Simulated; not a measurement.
## Tc of Ba (Im-3m) from its phonons

What Tc do the phonons of Ba (Im-3m) give, and how does it depend on μ*? The cell shown first is a relaxed one, from steps not shown here.

Main program and level: unnamed code; DFT PBE, scalar-relativistic, plane waves, PAW.

**1. The cell after earlier relaxation steps**

The structure is cubic, space group Im-3m (No. 229). The conventional cell has a = 5.013 Å, b = 5.013 Å, c = 5.013 Å, α = 90.00°, β = 90.00°, γ = 90.00°. Ba has 8 Ba at 4.34 Å nearest.

**2. Electron–phonon run: q 2×2×2, k 6×6×6, scattering 12×12×12**

The run that gives the couplings also evaluates McMillan's and Allen and Dynes's formulas and, where asked, the Eliashberg equations, over a range of μ*.

Input file input.yaml:

```yaml
crystal:
  lattice:
    - [-2.5065, 2.5065, 2.5065]
    - [2.5065, -2.5065, 2.5065]
    - [2.5065, 2.5065, -2.5065]
  atoms:
    - { symbol: Ba, position: [0.0, 0.0, 0.0] }
kpoints:
  mp_grid: { grid: [6, 6, 6] }
hamiltonian:
  xc: pbe
scf:
  occupations: { method: methfessel_paxton, width: 0.2 }
output:
  eigenvalues: true
phonons:
  method: dfpt
  qmesh: [2, 2, 2]
  temperatures: { t_max: 1000, t_step: 50 }
  qpath:
    path:
      - [[0.0, 0.0, 0.0], [0.5, -0.5, 0.5], [0.0, 0.0, 0.5], [0.0, 0.0, 0.0], [0.25, 0.25, 0.25], [0.5, -0.5, 0.5]]
      - [[0.25, 0.25, 0.25], [0.0, 0.0, 0.5]]
    npoints: 10
  electrical_resistivity:
    mesh: [12, 12, 12]
    temperatures: [20.0, 50.0, 80.0, 100.0, 150.0, 200.0, 273.0, 300.0, 400.0, 500.0, 600.0, 800.0]
  superconductivity: { mesh: [12, 12, 12] }
```

The run is started by

```console
$ dft run input.yaml --threads 4 --pin off --max-ram 10240MiB --backend cpu --events-out ev --progress --plain --runs-dir out
```

Numbers of over 12 decimals in the logs are rounded to 6 here.

What it wrote:

```text
Engine: dft, x86_64-unknown-linux-gnu
Pseudopotentials: kind: paw
Pseudopotential: Ba, paw, valence charge 10, recommended cutoff 420 eV (normal), Ba.paw
Functional definition: PBE
  parameter kappa = 0.804
  parameter beta = 0.066725
  exchange = pbe_x(kappa = kappa, mu = beta*pi^2/3)
  correlation = pbe_c(beta = beta)
Crystal: 1 atoms, lattice volume = 62.989 Å³
Basis set: ecut = 420 eV, 1253 PW (Γ), exchange–correlation on 60×60×60 points (8 copies of the dense FFT grid, shifted against one another)
Bands: 9, of which v1, the nominal top of the filled ones, is band 5 counted from 1 (4 counted from 0)
Symmetry: 48 space group operations
k-points: 16 of 216
Non-local potential: Ba, projectors of the file, l = 0: 3, l = 1: 2, l = 2: 2, l = 3: 2
PAW form: soft (Blöchl's): semilocal exchange-correlation on the pseudo side does not see the compensation charge
PAW one-centre angular grid: Ba, 194 points (default); XC on 64 Gauss nodes
Initial density: superposition of atomic densities (neutral atoms: chi_scale 0, normalization atom), corrected by the library's trained network
Initial wavefunctions: pseudopotential atomic-orbital guess
Functional: x = pbe(κ = 0.804, μ = 0.219515), c = pbe(β = 0.066725)
SCF iter   1: F=—  HF=-5949.532442 eV  |F-HF|=—  |Δ(HF+E_count)|=         —  Δρ=1.08e-3  dr2=1.21e-3  ethr=1.77e-3  ⟨swp⟩=6.9  Hψ=1305  notcnv=0
preconditioner: auto → Kerker (q_TF=auto, 2.008 Å⁻¹)  [metal: Δε(μ)=0.039 eV  Ē_g=2.783 eV  σ=0.200 eV  W_gap=0.16  n_scr=12 (ndim 8)  ℏωp=6.6 eV  f_vac=0.000  D(μ)=1.86/eV (n_scr^D=12)]
SCF iter   2: F=—  HF=-5949.532470 eV  |F-HF|=—  |Δ(HF+E_count)|=   2.78e-5  S|Δr|=    0.00e0  Δρ=7.56e-4  dr2=6.28e-4  ethr=1.21e-5  ⟨swp⟩=2.8  Hψ=334  notcnv=0
SCF iter   3: F=—  HF=-5949.532425 eV  |F-HF|=—  |Δ(HF+E_count)|=   4.50e-5  S|Δr|=    0.00e0  Δρ=1.35e-4  dr2=1.68e-5  ethr=6.28e-6  ⟨swp⟩=2.1  Hψ=221  notcnv=0
SCF iter   4: F=—  HF=-5949.532426 eV  |F-HF|=—  |Δ(HF+E_count)|=   1.91e-6  S|Δr|=    0.00e0  Δρ=6.06e-5  dr2=1.46e-6  ethr=1.68e-7  ⟨swp⟩=2.0  Hψ=224  notcnv=0
SCF iter   5: F=—  HF=-5949.532428 eV  |F-HF|=—  |Δ(HF+E_count)|=   1.30e-6  S|Δr|=    0.00e0  Δρ=8.81e-6  dr2=4.93e-8  ethr=1.46e-8  ⟨swp⟩=2.0  Hψ=211  notcnv=0
SCF iter   6: F=—  HF=-5949.532428 eV  |F-HF|=—  |Δ(HF+E_count)|=   4.14e-8  S|Δr|=    0.00e0  Δρ=1.70e-6  dr2=1.91e-9  ethr=4.93e-10  ⟨swp⟩=2.9  Hψ=221  notcnv=0
SCF iter   7: F=—  HF=-5949.532428 eV  |F-HF|=—  |Δ(HF+E_count)|=   2.87e-9  S|Δr|=    0.00e0  Δρ=4.36e-7  dr2=1.23e-10  ethr=1.91e-11  ⟨swp⟩=2.8  Hψ=209  notcnv=0
SCF iter   8: F=-5949.532428 eV  HF=-5949.532428 eV  |F-HF|=6.37e-12  |Δ(HF+E_count)|=  1.46e-10  S|Δr|=    0.00e0  Δρ=1.14e-7  dr2=4.78e-12  ethr=1.00e-12  ⟨swp⟩=6.0  Hψ=627  notcnv=0
SCF 1 converged in 8 iterations: F = -5949.532428 eV  dr2 = 4.78e-12
  greatest PAW one-centre occupation: 0.959 electrons in one spin orbital (limit 2), on the Ba atom at site 0 (counted from 0), in its partial waves of l = 0
NSCF: frozen V_eff on 16 k-points
NSCF: frozen V_eff on 30 k-points
DFPT response loops at q = (0, 0, 0) (fractional): preconditioner auto → Kerker (q_TF=auto, 2.008 Å⁻¹) (partly filled bands, converged f_vac=0.000); β = 1.00, the filter's whole step (`scf.mixing.beta` (0.50) is not read by the response loops under this deck's `scf.mixing.preconditioner`; to damp them name `kerker` or `kerker_dos`, under which they read `scf.mixing.beta`, and type it under 1.00, their step now; both keys bind the ground state too); Broyden in place of MSR1
NSCF: frozen V_eff on 136 k-points
DFPT response loops at q = (0, 0, -0.5) (fractional): mixed as the last ones told, above
NSCF: frozen V_eff on 60 k-points
DFPT response loops at q = (-0.5, -0.5, -0.5) (fractional): mixed as the last ones told, above
SCF iter   1: F=—  HF=-5949.532442 eV  |F-HF|=—  |Δ(HF+E_count)|=         —  Δρ=1.08e-3  dr2=1.21e-3  ethr=1.77e-3  ⟨swp⟩=6.9  Hψ=1305  notcnv=0
SCF iter   2: F=—  HF=-5949.532470 eV  |F-HF|=—  |Δ(HF+E_count)|=   2.78e-5  S|Δr|=    0.00e0  Δρ=7.56e-4  dr2=6.28e-4  ethr=1.21e-5  ⟨swp⟩=2.8  Hψ=334  notcnv=0
SCF iter   3: F=—  HF=-5949.532425 eV  |F-HF|=—  |Δ(HF+E_count)|=   4.50e-5  S|Δr|=    0.00e0  Δρ=1.35e-4  dr2=1.68e-5  ethr=6.28e-6  ⟨swp⟩=2.1  Hψ=221  notcnv=0
SCF iter   4: F=—  HF=-5949.532426 eV  |F-HF|=—  |Δ(HF+E_count)|=   1.91e-6  S|Δr|=    0.00e0  Δρ=6.06e-5  dr2=1.46e-6  ethr=1.68e-7  ⟨swp⟩=2.0  Hψ=224  notcnv=0
SCF iter   5: F=—  HF=-5949.532428 eV  |F-HF|=—  |Δ(HF+E_count)|=   1.30e-6  S|Δr|=    0.00e0  Δρ=8.81e-6  dr2=4.93e-8  ethr=1.46e-8  ⟨swp⟩=2.0  Hψ=211  notcnv=0
SCF iter   6: F=—  HF=-5949.532428 eV  |F-HF|=—  |Δ(HF+E_count)|=   4.14e-8  S|Δr|=    0.00e0  Δρ=1.70e-6  dr2=1.91e-9  ethr=4.93e-10  ⟨swp⟩=2.9  Hψ=221  notcnv=0
SCF iter   7: F=—  HF=-5949.532428 eV  |F-HF|=—  |Δ(HF+E_count)|=   2.87e-9  S|Δr|=    0.00e0  Δρ=4.36e-7  dr2=1.23e-10  ethr=1.91e-11  ⟨swp⟩=2.8  Hψ=209  notcnv=0
SCF iter   8: F=-5949.532428 eV  HF=-5949.532428 eV  |F-HF|=6.37e-12  |Δ(HF+E_count)|=  1.46e-10  S|Δr|=    0.00e0  Δρ=1.15e-7  dr2=4.79e-12  ethr=1.00e-12  ⟨swp⟩=2.9  Hψ=359  notcnv=0
SCF 2 converged in 8 iterations: F = -5949.532428 eV  dr2 = 4.79e-12
NSCF: frozen V_eff on 72 k-points
SCF converged after 8 iterations
Stability not checked: this state was not tested for a lower state beside it, because cold or Methfessel-Paxton smearing, or corrected tetrahedra, fill the levels in a way that the test cannot read (fill_not_monotonic; see scf.lower_state_search)
Free energy (F): -5949.532428 eV
Harris-Foulkes:  -5949.532428 eV  (|F-HF|=6.37e-12)
Internal energy: -5949.527686 eV  (E = F + TS)
E sigma→0 (E₀):  -5949.531242 eV
Entropy (-TS):   -0.004741 eV (-4.741 meV/atom)
Fermi energy:    5.858134 eV
--- Per-component energies (eV) ---
  E_band       = -84.911089
  E_kinetic    = 166.411435
  E_local      = -376.956109  (includes V_loc(G=0)·N_el)
  E_nonlocal   = 57.086064
  E_hartree    = 118.944783
  E_xc         = -166.512707
  E_vxc        = -133.576126  (∫ρ·V_xc dr)
  E_paw        = -5225.823398  (= ΣΔE_a)
  E_vpaw       = -35.765895  (= ΣTr[D̂ρ^β])
  E_aug_tail   = -0.000002  (compensation charges beyond the density's cutoff)
  E_ewald      = -522.677753
  E_smearing   = -0.004741  (= −TS)
  E_closure    = -0.000000  (closes the sum)
  Σ components = -5949.532428   (vs F -5949.532428, Δ=0.00e0)
--- Band table (eV; the first three rows and the last of 16) ---
  k-point 0: bands = ["-23.0357", "-7.9870", "-7.9870", "-7.9870", "3.0945", "7.6737", "7.6737", "7.6737", "9.0707"]
  k-point 1: bands = ["-23.0249", "-8.1087", "-8.0247", "-7.9877", "3.5886", "7.2945", "7.3348", "8.1666", "8.6997"]
[...]
mean free path at 20 K (of a tensor a third of its trace): 448 nm by what each carries, 289 by the Fermi surface alone
  Hall coefficient in a weak field at 20 K (a third of the trace): 1.950e-9 m³/C (how far it moves between the two finest meshes is not known); by each state's relaxation time: 2.152e-9 m³/C; by a constant relaxation time: 9.711e-10 m³/C
  mean free path at 50 K (of a tensor a third of its trace): 77.7 nm by what each carries, 57.2 by the Fermi surface alone
  Hall coefficient in a weak field at 50 K (a third of the trace): 1.645e-9 m³/C (how far it moves between the two finest meshes is not known); by each state's relaxation time: 1.817e-9 m³/C; by a constant relaxation time: 9.698e-10 m³/C
  mean free path at 80 K (of a tensor a third of its trace): 43.3 nm by what each carries, 32.4 by the Fermi surface alone
  Hall coefficient in a weak field at 80 K (a third of the trace): 1.614e-9 m³/C (how far it moves between the two finest meshes is not known); by each state's relaxation time: 1.774e-9 m³/C; by a constant relaxation time: 9.691e-10 m³/C
  mean free path at 100 K (of a tensor a third of its trace): 33.7 nm by what each carries, 25.3 by the Fermi surface alone
  Hall coefficient in a weak field at 100 K (a third of the trace): 1.610e-9 m³/C (how far it moves between the two finest meshes is not known); by each state's relaxation time: 1.766e-9 m³/C; by a constant relaxation time: 9.679e-10 m³/C
  mean free path at 150 K (of a tensor a third of its trace): 21.8 nm by what each carries, 16.4 by the Fermi surface alone
  Hall coefficient in a weak field at 150 K (a third of the trace): 1.607e-9 m³/C (how far it moves between the two finest meshes is not known); by each state's relaxation time: 1.758e-9 m³/C; by a constant relaxation time: 9.643e-10 m³/C
  mean free path at 200 K (of a tensor a third of its trace): 16.2 nm by what each carries, 12.2 by the Fermi surface alone
  Hall coefficient in a weak field at 200 K (a third of the trace): 1.608e-9 m³/C (how far it moves between the two finest meshes is not known); by each state's relaxation time: 1.755e-9 m³/C; by a constant relaxation time: 9.607e-10 m³/C
  mean free path at 273 K (of a tensor a third of its trace): 11.7 nm by what each carries, 8.77 by the Fermi surface alone
  Hall coefficient in a weak field at 273 K (a third of the trace): 1.614e-9 m³/C (how far it moves between the two finest meshes is not known); by each state's relaxation time: 1.755e-9 m³/C; by a constant relaxation time: 9.553e-10 m³/C
  mean free path at 300 K (of a tensor a third of its trace): 10.6 nm by what each carries, 7.94 by the Fermi surface alone
  Hall coefficient in a weak field at 300 K (a third of the trace): 1.617e-9 m³/C (how far it moves between the two finest meshes is not known); by each state's relaxation time: 1.755e-9 m³/C; by a constant relaxation time: 9.533e-10 m³/C
  mean free path at 400 K (of a tensor a third of its trace): 7.81 nm by what each carries, 5.84 by the Fermi surface alone
  Hall coefficient in a weak field at 400 K (a third of the trace): 1.631e-9 m³/C (how far it moves between the two finest meshes is not known); by each state's relaxation time: 1.759e-9 m³/C; by a constant relaxation time: 9.442e-10 m³/C
  mean free path at 500 K (of a tensor a third of its trace): 6.15 nm by what each carries, 4.58 by the Fermi surface alone
  Hall coefficient in a weak field at 500 K (a third of the trace): 1.648e-9 m³/C (how far it moves between the two finest meshes is not known); by each state's relaxation time: 1.763e-9 m³/C; by a constant relaxation time: 9.320e-10 m³/C
  mean free path at 600 K (of a tensor a third of its trace): 5.06 nm by what each carries, 3.75 by the Fermi surface alone
  Hall coefficient in a weak field at 600 K (a third of the trace): 1.662e-9 m³/C (how far it moves between the two finest meshes is not known); by each state's relaxation time: 1.763e-9 m³/C; by a constant relaxation time: 9.163e-10 m³/C
  mean free path at 800 K (of a tensor a third of its trace): 3.70 nm by what each carries, 2.72 by the Fermi surface alone
  Hall coefficient in a weak field at 800 K (a third of the trace): 1.670e-9 m³/C (how far it moves between the two finest meshes is not known); by each state's relaxation time: 1.741e-9 m³/C; by a constant relaxation time: 8.738e-10 m³/C
  the resistivity times a path that all electrons share, by the Fermi surface of the deck's mesh alone (a third of the trace): 2.614e-15 Ω·m²
  not converged in the mesh (λ; λ_tr; the resistivity at 20 K by 24.58 %; the resistivity at 50 K by 17.25 %; the resistivity at 80 K by 16.86 %; the resistivity at 100 K by 16.74 %; the resistivity at 150 K by 16.06 %; the resistivity at 200 K by 15.32 %; the resistivity at 273 K by 14.48 %; the resistivity at 300 K by 14.24 %; the resistivity at 400 K by 13.58 %; the resistivity at 500 K by 13.16 %; the resistivity [...]
  vibrations of 8 cells: unjudged by the run; compare a larger repeat
  the changes of the potential over all sites missed a rigid shift's by 0.00 % (the site terms' by 0.12 %)
  between the force constants' wavevectors the phonons are obtained by Fourier interpolation alone: along a vector of fewer than three repeats the shortest translation of the supercell is 8.683 Å, and under 10.853 Å the phonon self-energy is left out by default: enlarge phonons.supercell (under dfpt, phonons.qmesh)
--- Superconductivity: potentials and phonons of a 2×2×2 supercell ---
           mesh         λ    ħω_log (meV)  μ* declared at (meV)
       12×12×12    0.2486           4.472                5.361
          6×6×6    0.2969           4.229                5.179
          3×3×3    0.5570           5.025                6.083
  λ by the species' shares of the modes' patterns: Ba 0.2486
  with the Fermi level up to 9.3 meV (the hardest mode) off, states and modes as they are: density of states 0.5667 to 0.5831 /eV of one spin and cell, λ 0.2465 to 0.2515
  transition temperature on the deck's mesh (K), isotropic and anisotropic, restricted to the Fermi surface (FSR) and over the full bandwidth (FBW), and the last with the density of states resolved in a narrower window:
        μ*   McMillan   Allen–Dynes      iso. FSR      iso. FBW    aniso. FSR    aniso. FBW  narrow window
      0.08      0.011         0.011    none_found    none_found    none_found    none_found     none_found
      0.10      0.003         0.003    none_found    none_found    none_found    none_found     none_found
      0.12      0.000         0.000    none_found    none_found    none_found    none_found     none_found
      0.13      0.000         0.000    none_found    none_found    none_found    none_found     none_found
      0.14      0.000         0.000    none_found    none_found    none_found    none_found     none_found
      0.16      0.000         0.000    none_found    none_found    none_found    none_found     none_found
      0.20      0.000         0.000    none_found    none_found    none_found    none_found     none_found
  none_found: no transition down to 0.1 K
  isotope coefficients −∂ln Tc/∂ln M under μ* = 0.13, the force constants as they are, of the isotropic transitions restricted to the Fermi surface and over the full bandwidth: Ba - and -
  not converged in the mesh (λ): between neighbouring meshes, the two finest first, λ moves by 19.40 % and 87.62 % and the anisotropic transition temperature over the full bandwidth at μ* = 0.13 by nothing (neither mesh has one) and (not known); converged means that the two finest part by at most 2.00 % and 5.00 %
  vibrations of 8 cells: unjudged by the run; compare a larger repeat
  the changes of the potential over all sites missed a rigid shift's by 0.00 % (the site terms' by 0.12 %)
  between the force constants' wavevectors the phonons are obtained by Fourier interpolation alone: along a vector of fewer than three repeats the shortest translation of the supercell is 8.683 Å, and under 10.853 Å the phonon self-energy is left out by default: enlarge phonons.supercell (under dfpt, phonons.qmesh)
```

The job ended after 13 s (4 threads of Intel Xeon 6975P-C (Granite Rapids), shared host; peak memory 0.64 GiB; 42 s of CPU time).

Numbers from this step:

- volume per atom: 62.99 Å³
- metallic on mesh: yes
- gap on the k-mesh: 0 eV
- zero point energy: 0.009312 eV/cell
- share of imaginary modes in the plain interpolation between solved wavevectors: 0
- highest frequency, solved or plainly interpolated: 75.22 cm⁻¹
- Debye temperature (second moment): 98 K
- resistivity at 300 K: 32.91 μΩ cm
- coupling constant λ: 0.2486
- density of states at the Fermi level: 0.5747 states/eV a spin and cell
- log mean phonon energy ħω_log: 4.472 meV
- transport coupling constant λ_tr: 0.2322, 0.2322, 0.2322 (xx, yy, zz)
- Drude plasma energy: 2.764, 2.764, 2.764 eV (xx, yy, zz)
- resistivity times mean free path: 26.14, 26.14, 26.14 × 10⁻¹⁶ Ω m² (xx, yy, zz)
- second-moment phonon energy ħω₂: 5.361 meV
- coupling λ by branch: 0.149, 0.0512, 0.0483 (branches by rank of frequency)

An empty cell: under 1 mK by a formula, or no transition down to the floor of the Eliashberg search. Transition temperatures:

```
  μ*  McMillan Tc (K)  Allen–Dynes Tc (K)
0.08           0.0107              0.0108
 0.1          0.00253             0.00255
0.12                -                   -
0.13                -                   -
0.14                -                   -
0.16                -                   -
 0.2                -                   -
```

(Part 1 of 2 ends here.)

[Logs are printed without paths, hosts, clocks, repeated set-up lines and the standing remarks that a program may print on its own settings, such as how far it seeks lower states.]

[Hosts, paths, dates, database ids (printed as entryN), source tags and the programs' standing remarks are cut or masked in the printed files.]
